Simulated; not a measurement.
## TePb: convergence and level of theory in optics

Settings are changed, step by step, from a base run on TePb.

Method: DFT, PBE, plane-wave PAW, default files, scalar-relativistic, independent-particle optical response without local fields.

This is a report of a sequence of runs, with most program output left out.

**1. The starting structure**

The structure is cubic, space group Fm-3m (No. 225). Conventional cell: a = 6.462 Å, b = 6.462 Å, c = 6.462 Å, α = 90.00°, β = 90.00°, γ = 90.00°. Pb has 6 Te at 3.23 Å nearest. Nearest to Te lie 6 Pb at 3.23 Å. Farther neighbours and most contacts between anions are not listed.

**2. Spectrum**

With the density converged, the vertical transitions are summed over the zone.

Contents of input.yaml:

```yaml
crystal:
  lattice:
    - [0.0, 3.231, 3.231]
    - [3.231, 0.0, 3.231]
    - [3.231, 3.231, 0.0]
  atoms:
    - { symbol: Pb, position: [0.0, 0.0, 0.0] }
    - { symbol: Te, position: [0.5, 0.5, 0.5] }
kpoints:
  mp_grid: { grid: [6, 6, 6] }
scf:
  occupations: { method: fixed }
hamiltonian:
  xc: pbe
  pseudopotentials: { kind: paw }
output:
  optics:
    e_range: [0, 22]
    de: 0.05
    sigma: 0.2
    nscf_kmesh: { grid: [10, 10, 10] }
    bands: { spectra_wanted_up_to: 22 }
```

Launch:

```
dft run input.yaml --threads 4 --pin off --max-ram 8192MiB --backend cpu --events-out ev --progress --plain --runs-dir out
```

It took 4.5 s on 4 threads of AMD EPYC 9R45, shared host; peak memory 0.89 GiB; 17 s of CPU time.

This step gave:

```
electronic dielectric constant ε∞, mean over x, y and z (by symmetry where fewer were run)                                                          : 29.41
absorption onset, first axis (α over 10⁴ cm⁻¹, or the direct gap if that lies higher)                                                               : 0.9269 eV
main peak of Im epsilon, first axis                                                                                                                 : 1.921 eV
centre of weight of the strongest loss peak in the window                                                                                           : 14.36 eV
photocurrent from vertical transitions in a film 500 nm thick on a perfect mirror (two passes), AM1.5G, no front reflection, all carriers collected : 52.35 mA/cm²
least direct gap on the mesh                                                                                                                        : 0.7302 eV
bands summed                                                                                                                                        : 54
spectra valid up to                                                                                                                                 : 30.88 eV
program's estimate of the k-sum error in Im epsilon                                                                                                 : 0.79 %
electrons in the f-sum                                                                                                                              : 26.63
```

The Im ε, any direction has structure finer than the step of the table below, so its rows give means over 1 eV, whole bins alone (the curve runs from 0 to 22 eV). Peaks (eV: height): 1.9: 87.2.

Table of Im ε, any direction by photon energy; means over each step:

photon energy (eV), Im ε, any direction and a bar:
```
        1        6.0 ###
        2       60.4 ##############################
        3       14.1 #######
        4        3.7 ##
        5        2.1 #
        6        4.1 ##
        7        4.7 ##
        8        2.3 #
        9        1.7 #
       10        1.6 #
       11        1.0 
       12        0.7 
       13        0.5 
       14        0.4 
       15        0.3 
       16        0.3 
       17        0.2 
       18        0.4 
       19        0.5 
       20        0.4 
       21        0.4
```

**3. Sum at the mesh points, 9×9×9**

How good is the plain sum over mesh points?

Changes to input.yaml since step 2:

```diff
@@ -20,3 +20,4 @@
     sigma: 0.2
-    nscf_kmesh: { grid: [10, 10, 10] }
+    nscf_kmesh: { grid: [9, 9, 9] }
+    kdotp_interpolation: "off"
     bands: { spectra_wanted_up_to: 22 }
```

Wall time 1.9 s (4 threads); peak memory 0.48 GiB.

This step gave:

- electronic dielectric constant ε∞, mean over x, y and z (by symmetry where fewer were run): 28.91
- centre of weight of the strongest loss peak in the window: 14.24 eV
- least direct gap on the mesh: 0.9068 eV
- spectra valid up to: 31.21 eV
- electrons in the f-sum: 26.59

The sum runs over mesh points 0.19 Å⁻¹ apart with no interpolation, so peaks are partly noise of the mesh and static values carry its error.

The Im ε has structure finer than the step of the table below, so its rows give means over 1 eV, whole bins alone (the curve runs from 0 to 22 eV). Peaks (eV: height): base run 1.9: 87.2; sum at the mesh points, 9×9×9 1.9: 90.1.

The runs together. The Im ε by photon energy; means over each step:

```csv
photon energy (eV),base run,"sum at the mesh points, 9×9×9"
1,5.99,6.19
2,60.4,60.2
3,14.1,12.8
4,3.69,3.98
5,2.08,1.96
6,4.07,4.15
7,4.68,4.75
8,2.25,2.07
9,1.71,1.77
10,1.56,1.56
11,0.950,0.960
12,0.696,0.720
13,0.546,0.548
14,0.390,0.373
15,0.335,0.341
16,0.261,0.257
17,0.188,0.177
18,0.422,0.450
19,0.453,0.435
20,0.380,0.367
21,0.362,0.378
```

ε∞ goes from 29.4 to 28.9, the least direct gap goes from 0.730 to 0.907 eV and the centre of weight of the strongest loss peak goes from 14.4 to 14.2 eV, in 42 % of the base run's time.

**4. Norm-conserving files**

Norm-conserving potentials need a higher cutoff and treat the core region otherwise than PAW, so they check the potentials.

This step: DFT, PBE, plane waves, norm-conserving files, scalar-relativistic, independent-particle optical response without local fields.

input.yaml, the sections that differ from step 3:

```yaml
hamiltonian:
  xc: pbe
  pseudopotentials: { kind: nc }
output:
  optics:
    e_range: [0, 22]
    de: 0.05
    sigma: 0.2
    nscf_kmesh: { grid: [10, 10, 10] }
    bands: { spectra_wanted_up_to: 22 }
# crystal, kpoints, scf: as in step 3
```

Elapsed: 10 s, on 4 threads; peak memory 1.2 GiB; 39 s of CPU time.

Numbers from this step:

```
electronic dielectric constant ε∞, mean over x, y and z (by symmetry where fewer were run)                                                          : 29.36
absorption onset, first axis (α over 10⁴ cm⁻¹, or the direct gap if that lies higher)                                                               : 0.9302 eV
main peak of Im epsilon, first axis                                                                                                                 : 1.925 eV
centre of weight of the strongest loss peak in the window                                                                                           : 14.28 eV
photocurrent from vertical transitions in a film 500 nm thick on a perfect mirror (two passes), AM1.5G, no front reflection, all carriers collected : 52.22 mA/cm²
least direct gap on the mesh                                                                                                                        : 0.7336 eV
bands summed                                                                                                                                        : 56
spectra valid up to                                                                                                                                 : 32.63 eV
program's estimate of the k-sum error in Im epsilon                                                                                                 : 0.82 %
electrons in the f-sum                                                                                                                              : 27.57
```

The Im ε has structure finer than the step of the table below, so its rows give means over 1 eV, whole bins alone (the curve runs from 0 to 22 eV). Peaks (eV: height): base run 1.9: 87.2; norm-conserving files 1.9: 87.1.

The runs together. The Im ε by photon energy; means over each step:

```csv
photon energy (eV),base run,norm-conserving files
1,5.99,5.87
2,60.4,60.4
3,14.1,14.2
4,3.69,3.71
5,2.08,2.09
6,4.07,4.09
7,4.68,4.67
8,2.25,2.25
9,1.71,1.71
10,1.56,1.57
11,0.950,0.950
12,0.696,0.695
13,0.546,0.545
14,0.390,0.390
15,0.335,0.335
16,0.261,0.261
17,0.188,0.188
18,0.422,0.430
19,0.453,0.464
20,0.380,0.388
21,0.362,0.370
```

ε∞ stays at 29.4, the least direct gap goes from 0.730 to 0.734 eV, the onset goes from 0.927 to 0.930 eV and the main peak stays at 1.92 eV, at 2.2 times the base run's time.

**5. All-electron LAPW**

The same functional with all electrons and no frozen core.

This step: DFT, PBE, all-electron LAPW, scalar-relativistic, independent-particle optical response without local fields.

Changes to input.yaml since step 4:

```diff
@@ -14,3 +14,3 @@
   xc: pbe
-  pseudopotentials: { kind: nc }
+  pseudopotentials: { kind: all_electron, lapw: {} }
 output:
```

Wall time 6.5 s (4 threads); peak memory 0.55 GiB.

Numbers from this step:

* electronic dielectric constant ε∞, mean over x, y and z (by symmetry where fewer were run): 29.64
* centre of weight of the strongest loss peak in the window: 14.50 eV
* least direct gap on the mesh: 0.7290 eV
* bands summed: 74
* spectra valid up to: 33.68 eV
* electrons in the f-sum: 29.35

The sum runs over mesh points 0.17 Å⁻¹ apart with no interpolation, so peaks are partly noise of the mesh and static values carry its error.

The Im ε has structure finer than the step of the table below, so its rows give means over 1 eV, whole bins alone (the curve runs from 0 to 22 eV). Peaks (eV: height): base run 1.9: 87.2; all-electron LAPW 2.0: 95.6.

The runs together. The Im ε by photon energy; means over each step:

```csv
photon energy (eV),base run,all-electron LAPW
1,5.99,6.76
2,60.4,60.3
3,14.1,13.8
4,3.69,3.59
5,2.08,2.14
6,4.07,4.05
7,4.68,4.74
8,2.25,2.22
9,1.71,1.72
10,1.56,1.57
11,0.950,0.935
12,0.696,0.691
13,0.546,0.564
14,0.390,0.380
15,0.335,0.325
16,0.261,0.273
17,0.188,0.178
18,0.422,0.425
19,0.453,0.452
20,0.380,0.379
21,0.362,0.358
```

ε∞ goes from 29.4 to 29.6, the least direct gap hardly moves (0.7302 to 0.7290 eV) and the centre of weight of the strongest loss peak goes from 14.4 to 14.5 eV, at 1.4 times the base run's time. This run lacks the estimate for the higher bands; the summed bands alone gave 29.4 in the other. Part of this change is the error of a sum at mesh points without interpolation, not the method.

**6. Runs side by side**

Times are for 4 threads of AMD EPYC 9R45, shared host. The runs compared:

```csv
no.,run,least direct gap on the mesh (eV),"electronic dielectric constant ε∞, mean over x, y and z (by symmetry where fewer were run)",centre of weight of the strongest loss peak in the window (eV),time,memory (GiB)
1,spectrum,0.7302,29.41,14.36,4.5 s,0.89
2,"sum at the mesh points, 9×9×9 (k not converged)",0.9068,28.91,14.24,1.9 s,0.48
3,norm-conserving files,0.7336,29.36,14.28,10 s,1.2
4,all-electron LAPW (k not converged),0.7290,29.64,14.50,6.5 s,0.55
```

**7. Outcome**

```json
{
 "electronic dielectric constant ε∞, mean over x, y and z (by symmetry where fewer were run) (independent particles)": "29.4",
 "absorption onset, first axis (α over 10⁴ cm⁻¹, or the direct gap if that lies higher)": "0.927 eV",
 "main peak of Im epsilon, first axis": "1.92 eV",
 "centre of weight of the strongest loss peak in the window, first axis": "14.4 eV",
 "photocurrent from vertical transitions in a film 500 nm thick on a perfect mirror (two passes), AM1.5G, no front reflection, all carriers collected": "52.4 mA/cm²"
}
```

In words: ε∞ moves most in “sum at the mesh points, 9×9×9” (-2 %). It changes by under 1 % in “all-electron LAPW” and “norm-conserving files”. The absorption coefficient passes 10⁴ cm⁻¹ at 0.93 eV, in the infrared, so it absorbs across the visible. Across the runs of step 6 the least direct gap on the mesh runs from 0.729 eV (all-electron LAPW (k not converged)) to 0.907 eV (sum at the mesh points, 9×9×9 (k not converged)), while the wall time spans a factor of 5.3. Excitons and phonon-assisted transitions are missing, and so are local fields; PBE gaps are as a rule too small, which pulls the onset down and ε∞ up, while the missing spin-orbit coupling works the other way with such heavy atoms. In the base run ε includes the program's bounded estimate of what the bands above those summed add. Spin-orbit coupling is left out although heavy atoms are present.

[Logs are printed without paths, hosts, clocks, repeated set-up lines and the standing remarks that a program may print on its own settings, such as how far it seeks lower states.]

[Hosts, paths, dates, database ids (printed as entryN), source tags and the programs' standing remarks are cut or masked in the printed files.]
